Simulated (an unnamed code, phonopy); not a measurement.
## MgO (Periclase): pressure against volume, fitted and tested on a withheld row

The database entry behind the starting cell differs from later determinations by our own check (about 0.1 % long), so it need not match the best structure at ambient conditions.

System: MgO (Periclase), 1 Mg and 1 O in the cell, space group Fm-3m. From the study “MgO (Periclase, Fm-3m): phonons against volume”.

Method: DFT PBEsol, scalar-relativistic, plane waves, PAW (unnamed code). Settings shared by all rows: cutoff 420 eV.

Computed values, one withheld:

```csv
volume (Å³/atom),pressure (GPa)
9.0747,5.10
9.215,2.45
9.3553,-0.01
9.4957,-2.28
9.636,-4.38
9.8231,?
```

Fit the rows given and predict the pressure at volume = 9.8231 Å³/atom.

**Law.** The bulk modulus is B = −dP/d ln V, and it changes with volume, so the pressure is fitted as a parabola in u = ln(V/9.4957). In symbols, P = c0 + c1 u + c2 u², with pressure in GPa.

**Fit.** Least squares on 5 rows gives c0 = -2.2827, c1 = -147.783 and c2 = 330.983.

```csv
volume (Å³/atom),u,computed,fit,computed − fit
9.0747,-0.045349,5.10,5.100,0.000
9.215,-0.030006,2.45,2.450,0.000
9.3553,-0.014896,-0.01,-0.008,-0.002
9.4957,0,-2.28,-2.283,0.003
9.636,0.014667,-4.38,-4.379,-0.001
```

At V = 9.4957, where u = 0, the slope gives B = −dP/d ln V = 148 GPa. The fit crosses zero pressure at u = -0.0149, V = 9.355 Å³/atom.

**Prediction.** At volume = 9.8231 Å³/atom, u = 0.033898, so the law predicts -6.912 GPa. The computed value is -6.95 GPa, 0.038 below the prediction (0.6 % of it). The row lies beyond the fitted rows, so this is an extrapolation. The miss is 24 times the rms residual of the fit, 0.002.

Wall times in the study that this comes from, which may hold more runs than are used here (unnamed code, PBEsol, MgO, 2 atoms, cutoff 420 eV), all on 4 threads of Arm Neoverse V2, shared host:

| run | k-mesh | q-mesh | runs | wall time |
| --- | --- | --- | --- | --- |
| SCF | 8×8×8 | – | 1 | 0.73 s |
| cell relaxation | 10×10×10 | – | 1 | 1.1 s |
| cell relaxation | 12×12×12 | – | 1 | 0.96 s |
| DFPT phonons | 12×12×12 | 4×4×4 | 6 | 54 to 70 s each |
| SCF | 12×12×12 | – | 5 | 0.36 to 0.55 s each |

[Logs are printed without paths, hosts, clocks, repeated set-up lines and the standing remarks that a program may print on its own settings, such as how far it seeks lower states.]

[Hosts, paths, dates, database ids (printed as entryN), source tags and the programs' standing remarks are cut or masked in the printed files.]

[A step with changed settings may run another functional than the one named; its input shows which.]
